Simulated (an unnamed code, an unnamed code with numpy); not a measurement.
# Strain and the band edges of MoS2

What does a small strain do to the gap and valleys of MoS2? The cell was relaxed beforehand at this level; its volume lies 1.1 % over that of the starting entry.

Program: the unnamed code. Level of theory: DFT PBEsol, scalar-relativistic, plane waves, PAW; PAW set soft_1. Results are calculated unless marked as measured.

This is a report of a sequence of runs, with most program output left out.

**1. The starting structure**

Symmetry: R3m, No. 160, trigonal system. Conventional cell: a = 3.143 Å, b = 3.143 Å, c = 18.847 Å, α = 90.00°, β = 90.00°, γ = 120.00°. Mo has 6 S at 2.39 Å nearest. Nearest to S lie 3 Mo at 2.39 Å. S has 3 Mo at 2.39 Å nearest. Farther neighbours and most contacts between anions are not listed.

As a file:

```cif
data_structure
_symmetry_space_group_name_H-M 'R3m:H'
_symmetry_Int_Tables_number 160
_cell_length_a 3.1432
_cell_length_b 3.1432
_cell_length_c 18.8465
_cell_angle_alpha 90.000
_cell_angle_beta 90.000
_cell_angle_gamma 120.000
_cell_volume 161.25
loop_
_atom_site_label
_atom_site_type_symbol
_atom_site_symmetry_multiplicity
_atom_site_Wyckoff_symbol
_atom_site_fract_x
_atom_site_fract_y
_atom_site_fract_z
_atom_site_occupancy
Mo1 Mo 3 a 0.66667 0.33333 0.33323 1
S1 S 3 a 0.66667 0.33333 0.08256 1
S2 S 3 a 0.33333 0.66667 0.25054 1
```

**2. Tighter thresholds**

The runs that follow take small differences, which need a base closer to rest than an ordinary relaxation gives.

input.yaml reads:

```yaml
crystal:
  lattice:
    - [1.5715978785, 0.9073624582, 6.2821694832]
    - [-1.5715978785, 0.9073624582, 6.2821694832]
    - [0.0, -1.8147249164, 6.2821694832]
  atoms:
    - { symbol: Mo, position: [0.0001013984, 0.0001013984, 0.0001013984] }
    - { symbol: S, position: [0.2507737241, 0.2507737241, 0.2507737241] }
    - { symbol: S, position: [0.4161248774, 0.4161248774, 0.4161248774] }
kpoints:
  mp_grid: { grid: [9, 9, 9] }
hamiltonian:
  xc: pbesol
  pseudopotentials: { kind: paw, paw: { folder: soft_1 }, xc_functional: pbe }
scf:
  occupations: { method: fixed }
output:
  forces: true
  stress: true
  eigenvalues: true
relax:
  adjacent_minimum: "off"
  f_tol: 0.001
  max_steps: 60
  cell: { stress_tol: 0.01 }
```

The run is started by

```sh
dft run input.yaml --threads 8 --pin off --max-ram 16384MiB --backend cpu --events-out ev --progress --plain --runs-dir out
```

Elapsed: 2.7 s, on 8 threads of Arm Neoverse V2, shared host; peak memory 0.48 GiB; 19 s of CPU time.

Little changed from the start: no atom moved by 0.005 Å and no cell edge by 0.1 %.

Numbers from this step:

```yaml
free_energy: -6670.2000 eV
pressure: 0.001951 GPa
energy_per_atom: -2223.4000 eV
volume_per_atom: 17.92 Å³/atom
vbm_k: 0.4444, 0.4444, 0.4444
cbm_k: 0, 0.1111, -0.2222
gap_on_the_ground_state_mesh: 1.102 eV
direct_gap_on_the_ground_state_mesh: 1.795 eV
```

**3. Curvature at the band edges**

The curvature is taken from levels at small steps around each extremum, in 13 directions and at two step lengths.

input.yaml, the sections that differ from step 2:

```yaml
scf:
  occupations: { method: gaussian, width: 0.01 }
  n_extra_bands: 9
output:
  eigenvalues: true
  eigenstates:
    kpoints:
      - [0.0, 0.180023213, -0.180023213]
      - [0.002001021, 0.178022193, -0.180023213]
      - [0.00115529, 0.181178503, -0.182333793]
      - [0.007998707, 0.18802192, -0.172024506]
      - [0.002231848, 0.179425191, -0.18165704]
      - [0.000598022, 0.177791365, -0.178389387]
      - [0.007070875, 0.184264218, -0.174367273]
      - [-0.004241004, 0.172952338, -0.185679153]
      [... 151 more points cut here ...]
checkpoint:
  read: start.run
  write: ck
  compress: false
  write_wavefunctions: false
  write_every: 100000
# crystal, kpoints, hamiltonian: as in step 2
# relax: removed
```

It took 2.7 s on 8 threads; peak memory 0.49 GiB.

Numbers from this step:

| Quantity | Value |
| --- | --- |
| gap | 0.988 eV |
| least direct gap at the extrema | 2.299 eV |

Principal masses from central differences at 0.008 and 0.03 1/Å; none where several bands meet, where no mass tensor could be fitted or where the gap at the point is too small for a parabola; further search points (duplicates, points on the flank of a listed extremum, points without a mass tensor) are left out. Band extrema:

```tsv
band	point	k1	k2	k3	valleys in the zone	degeneracy	E - E_VBM (eV)	direct gap there (eV)	m1 (m_e)	m2 (m_e)	m3 (m_e)	DOS mass of one valley (m_e)	conductivity mass (m_e)	non-parabolicity (1/eV)
conduction	(0,0.18,-0.18)	0	0.18	-0.18	6	1	0.988	2.401	0.538	0.609	0.792	0.638	0.63	-
valence	T	-0.5	-0.5	-0.5	1	1	0	2.299	0.818	0.847	0.847	0.837	0.837	-
```

The refined gap is 0.988 eV, 114 meV under the value on the ground-state mesh, which misses an extremum.

**4. Strained cell: uniform, +0.5 %**

Uniform scaling of the cell gives the volume potentials and the stiffness against it.

The cell differs from the one that the last finished run ended in (a 6.539 → 6.572 Å, b 6.539 → 6.572 Å, c 6.539 → 6.572 Å).

input.yaml reads:

```yaml
crystal:
  lattice:
    - [1.5794558679, 0.9118992705, 6.3135803306]
    - [-1.5794558679, 0.9118992705, 6.3135803306]
    - [0.0, -1.823798541, 6.3135803306]
  atoms:
    - { symbol: Mo, position: [0.0001013984, 0.0001013984, 0.0001013984] }
    - { symbol: S, position: [0.2507737241, 0.2507737241, 0.2507737241] }
    - { symbol: S, position: [0.4161248774, 0.4161248774, 0.4161248774] }
kpoints:
  mp_grid: { grid: [6, 6, 6] }
hamiltonian:
  xc: pbesol
  pseudopotentials: { kind: paw, paw: { folder: soft_1 }, xc_functional: pbe }
scf:
  occupations: { method: gaussian, width: 0.01 }
  n_extra_bands: 6
output:
  forces: true
  stress: true
  eigenvalues: true
  eigenstates:
    kpoints:
      - [0.0, -0.180023213, 0.180023213]
      - [-0.180023213, 0.0, 0.180023213]
      - [-0.180023213, 0.180023213, 0.0]
      - [-0.164569975, 0.5, 0.164569975]
      - [-0.164569975, 0.164569975, 0.5]
      - [0.5, -0.164569975, 0.164569975]
      - [0.5, 0.5, 0.5]
  write_potential: true
  volumetric_format: npy
relax:
  adjacent_minimum: "off"
  f_tol: 0.002
  max_steps: 30
```

The job ended after 2.2 s (8 threads; peak memory 0.42 GiB; 14 s of CPU time).

The steps of the relaxation:

```tsv
step	energy less that of the first step (eV)	largest force component (eV/Å)
1	0.0000	0.2424
2	-0.0025	0.1096
3	-0.0031	0.0004
4	-0.0031	0.0004
```

The run keeps the 6 symmetry operations that it works with, so distortions that break them were not tested.

The atoms that moved most (Å):

```tsv
atom	dx	dy	dz	length
S3	0.000	0.000	-0.013	0.013
S2	0.000	0.000	0.013	0.013
```

Final coordinates:

```xyz
3
Lattice="1.5795 0.9119 6.3136 -1.5795 0.9119 6.3136 0.0000 -1.8238 6.3136" Properties=species:S:1:pos:R:3 pbc="T T T"
Mo    0.0000    0.0000    0.0019
S     0.0000    0.0000    4.7625
S     0.0000    0.0000    7.8690
```

From the run's Fermi level; bands 1 to 13 are filled. Levels at the listed points:

```tsv
k1	k2	k3	band 11 (eV)	band 12 (eV)	band 13 (eV)	band 14 (eV)	band 15 (eV)	band 16 (eV)
0	-0.18	0.18	-3.191	-2.062	-1.94	0.4956	1.412	1.894
-0.18	0	0.18	-3.191	-2.062	-1.94	0.4956	1.412	1.894
-0.18	0.18	0	-3.191	-2.062	-1.94	0.4956	1.412	1.894
-0.1646	0.5	0.1646	-4.069	-3.284	-1.154	0.5823	1.843	2.544
-0.1646	0.1646	0.5	-4.069	-3.284	-1.154	0.5823	1.843	2.544
0.5	-0.1646	0.1646	-4.069	-3.284	-1.154	0.5823	1.843	2.544
0.5	0.5	0.5	-2.638	-2.638	-0.5107	1.73	1.73	1.938
```

The pressure is -1.00 GPa.

From the first step to the last the energy fell by 0.003 eV, and the largest move was 0.013 Å (S3 and 1 other atom alike).

**5. Strained cell: uniform, -0.5 %**

The same strain reversed: the difference of the two runs gives the linear term.

The cell differs from the one that the last finished run ended in (a 6.572 → 6.506 Å, b 6.572 → 6.506 Å, c 6.572 → 6.506 Å).

input.yaml: that of step 4 with these lines changed.

```diff
@@ -2,5 +2,5 @@
   lattice:
-    - [1.5794558679, 0.9118992705, 6.3135803306]
-    - [-1.5794558679, 0.9118992705, 6.3135803306]
-    - [0.0, -1.823798541, 6.3135803306]
+    - [1.5637398891, 0.9028256459, 6.2507586358]
+    - [-1.5637398891, 0.9028256459, 6.2507586358]
+    - [0.0, -1.8056512918, 6.2507586358]
   atoms:
```

Run time: 2.1 s. Hardware: 8 threads; peak memory 0.41 GiB.

Step by step:

```tsv
step	energy less that of the first step (eV)	largest force component (eV/Å)
1	0.0000	0.2634
2	-0.0030	0.0950
3	-0.0034	0.0003
4	-0.0034	0.0003
```

The run keeps the 6 symmetry operations that it works with, so distortions that break them were not tested.

The atoms that moved most (Å):

```tsv
atom	dx	dy	dz	length
S3	0.000	0.000	0.013	0.013
S2	0.000	0.000	-0.013	0.013
```

Final coordinates:

```xyz
3
Lattice="1.5637 0.9028 6.2508 -1.5637 0.9028 6.2508 0.0000 -1.8057 6.2508" Properties=species:S:1:pos:R:3 pbc="T T T"
Mo    0.0000    0.0000    0.0019
S     0.0000    0.0000    4.6895
S     0.0000    0.0000    7.8164
```

From the run's Fermi level; bands 1 to 13 are filled. Levels at the listed points:

```tsv
k1	k2	k3	band 11 (eV)	band 12 (eV)	band 13 (eV)	band 14 (eV)	band 15 (eV)	band 16 (eV)
0	-0.18	0.18	-3.12	-2.04	-1.887	0.4749	1.545	1.993
-0.18	0	0.18	-3.12	-2.04	-1.887	0.4749	1.545	1.993
-0.18	0.18	0	-3.12	-2.04	-1.887	0.4749	1.545	1.993
-0.1646	0.5	0.1646	-4.091	-3.31	-1.088	0.767	1.823	2.654
-0.1646	0.1646	0.5	-4.091	-3.31	-1.088	0.767	1.823	2.654
0.5	-0.1646	0.1646	-4.091	-3.31	-1.088	0.767	1.823	2.654
0.5	0.5	0.5	-2.512	-2.512	-0.4948	1.864	1.864	2.032
```

The pressure is 1.01 GPa.

From the first step to the last the energy fell by 0.003 eV, and the largest move was 0.013 Å (S3 and 1 other atom alike).

**6. Strained cell: along x, +0.5 %**

A stretch along x gives the potentials and stresses for that axis.

input.yaml: that of step 5 with these lines changed.

```diff
@@ -2,5 +2,5 @@
   lattice:
-    - [1.5637398891, 0.9028256459, 6.2507586358]
-    - [-1.5637398891, 0.9028256459, 6.2507586358]
-    - [0.0, -1.8056512918, 6.2507586358]
+    - [1.5794558679, 0.9073624582, 6.2821694832]
+    - [-1.5794558679, 0.9073624582, 6.2821694832]
+    - [0.0, -1.8147249164, 6.2821694832]
   atoms:
```

Elapsed: 3.6 s, on 8 threads; peak memory 0.47 GiB; 26 s of CPU time.

No atom moved by 0.005 Å in the relaxation.

From the run's Fermi level; bands 1 to 13 are filled. Levels at the listed points:

```tsv
k1	k2	k3	band 11 (eV)	band 12 (eV)	band 13 (eV)	band 14 (eV)	band 15 (eV)	band 16 (eV)
0	-0.18	0.18	-3.171	-2.058	-1.937	0.4835	1.45	1.909
-0.18	0	0.18	-3.171	-2.058	-1.937	0.4835	1.45	1.909
-0.18	0.18	0	-3.187	-2.064	-1.918	0.4863	1.426	1.936
-0.1646	0.5	0.1646	-4.079	-3.291	-1.14	0.624	1.831	2.567
-0.1646	0.1646	0.5	-4.078	-3.298	-1.143	0.6243	1.834	2.575
0.5	-0.1646	0.1646	-4.079	-3.291	-1.14	0.624	1.831	2.567
0.5	0.5	0.5	-2.627	-2.595	-0.5005	1.746	1.775	1.933
```

**7. Strained cell: along x, -0.5 %**

The opposite sign, so that central differences cancel the even orders.

input.yaml: that of step 6 with these lines changed.

```diff
@@ -2,4 +2,4 @@
   lattice:
-    - [1.5794558679, 0.9073624582, 6.2821694832]
-    - [-1.5794558679, 0.9073624582, 6.2821694832]
+    - [1.5637398891, 0.9073624582, 6.2821694832]
+    - [-1.5637398891, 0.9073624582, 6.2821694832]
     - [0.0, -1.8147249164, 6.2821694832]
```

Wall time 3.5 s (8 threads); peak memory 0.46 GiB; 25 s of CPU time.

Hardly anything moved in the relaxation; the energy changed by under 0.2 meV an atom.

From the run's Fermi level; bands 1 to 13 are filled. Levels at the listed points:

```tsv
k1	k2	k3	band 11 (eV)	band 12 (eV)	band 13 (eV)	band 14 (eV)	band 15 (eV)	band 16 (eV)
0	-0.18	0.18	-3.138	-2.044	-1.89	0.4893	1.508	1.98
-0.18	0	0.18	-3.138	-2.044	-1.89	0.4893	1.508	1.98
-0.18	0.18	0	-3.121	-2.038	-1.909	0.4864	1.531	1.953
-0.1646	0.5	0.1646	-4.079	-3.301	-1.1	0.7262	1.837	2.634
-0.1646	0.1646	0.5	-4.08	-3.295	-1.097	0.726	1.835	2.625
0.5	-0.1646	0.1646	-4.079	-3.301	-1.1	0.7262	1.837	2.634
0.5	0.5	0.5	-2.555	-2.521	-0.505	1.82	1.85	1.992
```

**8. Strained cell: along z, +0.5 %**

A stretch along z gives the potentials and stresses for that axis.

input.yaml: that of step 7 with these lines changed.

```diff
@@ -2,5 +2,5 @@
   lattice:
-    - [1.5637398891, 0.9073624582, 6.2821694832]
-    - [-1.5637398891, 0.9073624582, 6.2821694832]
-    - [0.0, -1.8147249164, 6.2821694832]
+    - [1.5715978785, 0.9073624582, 6.3135803306]
+    - [-1.5715978785, 0.9073624582, 6.3135803306]
+    - [0.0, -1.8147249164, 6.3135803306]
   atoms:
```

Run time: 2 s. Hardware: 8 threads; peak memory 0.41 GiB.

From the run's Fermi level; bands 1 to 13 are filled. Levels at the listed points:

```tsv
k1	k2	k3	band 11 (eV)	band 12 (eV)	band 13 (eV)	band 14 (eV)	band 15 (eV)	band 16 (eV)
0	-0.18	0.18	-3.147	-2.045	-1.908	0.4996	1.485	1.947
-0.18	0	0.18	-3.147	-2.045	-1.908	0.4996	1.485	1.947
-0.18	0.18	0	-3.147	-2.045	-1.908	0.4996	1.485	1.947
-0.1646	0.5	0.1646	-4.069	-3.29	-1.113	0.6831	1.847	2.605
-0.1646	0.1646	0.5	-4.069	-3.29	-1.113	0.6831	1.847	2.605
0.5	-0.1646	0.1646	-4.069	-3.29	-1.113	0.6831	1.847	2.605
0.5	0.5	0.5	-2.567	-2.567	-0.5159	1.804	1.804	1.997
```

The relaxation ends 0.4 meV an atom lower, with a largest force component of 8.7e-5 eV/Å.

**9. Strained cell: along z, -0.5 %**

input.yaml: that of step 8 with these lines changed.

```diff
@@ -2,5 +2,5 @@
   lattice:
-    - [1.5715978785, 0.9073624582, 6.3135803306]
-    - [-1.5715978785, 0.9073624582, 6.3135803306]
-    - [0.0, -1.8147249164, 6.3135803306]
+    - [1.5715978785, 0.9073624582, 6.2507586358]
+    - [-1.5715978785, 0.9073624582, 6.2507586358]
+    - [0.0, -1.8147249164, 6.2507586358]
   atoms:
```

It took 2 s on 8 threads; peak memory 0.41 GiB; 13 s of CPU time.

From the run's Fermi level; bands 1 to 13 are filled. Levels at the listed points:

```tsv
k1	k2	k3	band 11 (eV)	band 12 (eV)	band 13 (eV)	band 14 (eV)	band 15 (eV)	band 16 (eV)
0	-0.18	0.18	-3.164	-2.059	-1.921	0.4718	1.471	1.941
-0.18	0	0.18	-3.164	-2.059	-1.921	0.4718	1.471	1.941
-0.18	0.18	0	-3.164	-2.059	-1.921	0.4718	1.471	1.941
-0.1646	0.5	0.1646	-4.091	-3.304	-1.13	0.6648	1.82	2.594
-0.1646	0.1646	0.5	-4.091	-3.304	-1.13	0.6648	1.82	2.594
0.5	-0.1646	0.1646	-4.091	-3.304	-1.13	0.6648	1.82	2.594
0.5	0.5	0.5	-2.585	-2.585	-0.4902	1.789	1.789	1.971
```

The relaxation ends 0.4 meV an atom lower, with a largest force component of 1.9e-4 eV/Å.

**10. Deformation potentials**

Levels of different cells share no zero. Differences between bands need none; single edges are taken against a deep semicore band.

This step: DFT PBEsol, scalar-relativistic, plane waves, PAW; PAW set soft_1 (unnamed code with numpy post-processing).

This step gave:

* modulus for uniform scaling (Voigt): 67.1 GPa
* conduction volume potential: 3.519 eV, from the deepest semicore band
* valence volume potential: 2.298 eV, from the deepest semicore band
* longitudinal constants: 225.9, 225.9, 17.4 GPa, along x, y and z of the run's Cartesian frame, ions relaxed
* effective acoustic potentials: 3.43, 4.91 eV, electrons and holes, as the scattering model takes them: the volume part, with a shear part where a uniaxial potential or b and d were obtained; below cubic symmetry the r.m.s. over the strain directions that were run, each counted once
* bulk modulus: 16.6 GPa
* volume deformation potential of the gap: 1.221 eV, dE_gap/dlnV

Central differences at +-0.005; hydro per unit volume strain; mean over a degenerate set; potential at the nuclei: smooth potential under a Gaussian of 0.2 Å, mean over atoms; neither reference gives absolute potentials. Deformation, by row:

```tsv
strain	band	point	kx (Å⁻¹)	ky (Å⁻¹)	kz (Å⁻¹)	dE/d(strain), from the electrostatic potential at the nuclei (eV)	the same from the deepest semicore band (eV)	lowest branch less the mean (eV)	highest branch less the mean (eV)
hydro	conduction	(0,0.18,-0.18)	0.36	-0.623	0	-	3.519	-	-
hydro	conduction	(0.16,0.5,-0.16)	0.671	-1.147	-0.167	-	-3.325	-	-
hydro	valence	T	0	0	-0.5	-	2.298	-	-
xx	conduction	(0,0.18,-0.18)	0.36	-0.623	0	-	4.515	-	-
xx	conduction	(0,0.18,-0.18)	-0.72	0	0	-	5.085	-	-
xx	conduction	(0.16,0.5,-0.16)	0.671	-1.147	-0.167	-	-5.124	-	-
xx	conduction	(0.16,0.5,-0.16)	-0.658	1.154	-0.167	-	-5.079	-	-
xx	valence	T	0	0	-0.5	-	5.548	-	-
zz	conduction	(0,0.18,-0.18)	0.36	-0.623	0	-	1.17	-	-
zz	conduction	(0.16,0.5,-0.16)	0.671	-1.147	-0.167	-	0.218	-	-
zz	valence	T	0	0	-0.5	-	-4.179	-	-
```

One per cent more volume, by uniform scaling, moves the gap of 0.99 eV by +12 meV.

**11. Outcome**

```json
{
 "modulus for uniform scaling (Voigt)": "67.1 GPa",
 "conduction volume potential": "3.519 eV, from the deepest semicore band",
 "valence volume potential": "2.298 eV, from the deepest semicore band",
 "longitudinal constants": "225.9, 225.9, 17.4 GPa, along x, y and z of the run's Cartesian frame, ions relaxed",
 "effective acoustic potentials": "3.43, 4.91 eV, electrons and holes, as the scattering model takes them: the volume part, with a shear part where a uniaxial potential or b and d were obtained; below cubic symmetry the r.m.s. over the strain directions that were run, each counted once",
 "bulk modulus": "16.6 GPa",
 "volume deformation potential of the gap": "1.221 eV, dE_gap/dlnV"
}
```

**Reading.** The gap changes by 1.22 eV per unit of uniform volume strain; no pressure coefficient is given, since the simple scheme used here fails for monoclinic and triclinic cells, for very soft cells and where levels near the edge can cross. Uniform shrinking of the cell narrows the gap. Differences between bands need no reference. Shifts of a single edge depend on the reference, and the one used here is not absolute. Spin–orbit coupling is left out, which can shift and split bands of the heavier elements. The PAW files were made for PBE, whichever functional acts on the valence electrons. If the crystal is layered, the relaxed spacing and all that follows from it lack the dispersion forces that bind the layers.

[Launcher and loader lines and one remark on files are left out of these logs.]

[Logs are printed without paths, hosts, clocks, repeated set-up lines and the standing remarks that a program may print on its own settings, such as how far it seeks lower states.]

[Hosts, paths, dates, database ids (printed as entryN), source tags and the programs' standing remarks are cut or masked in the printed files.]
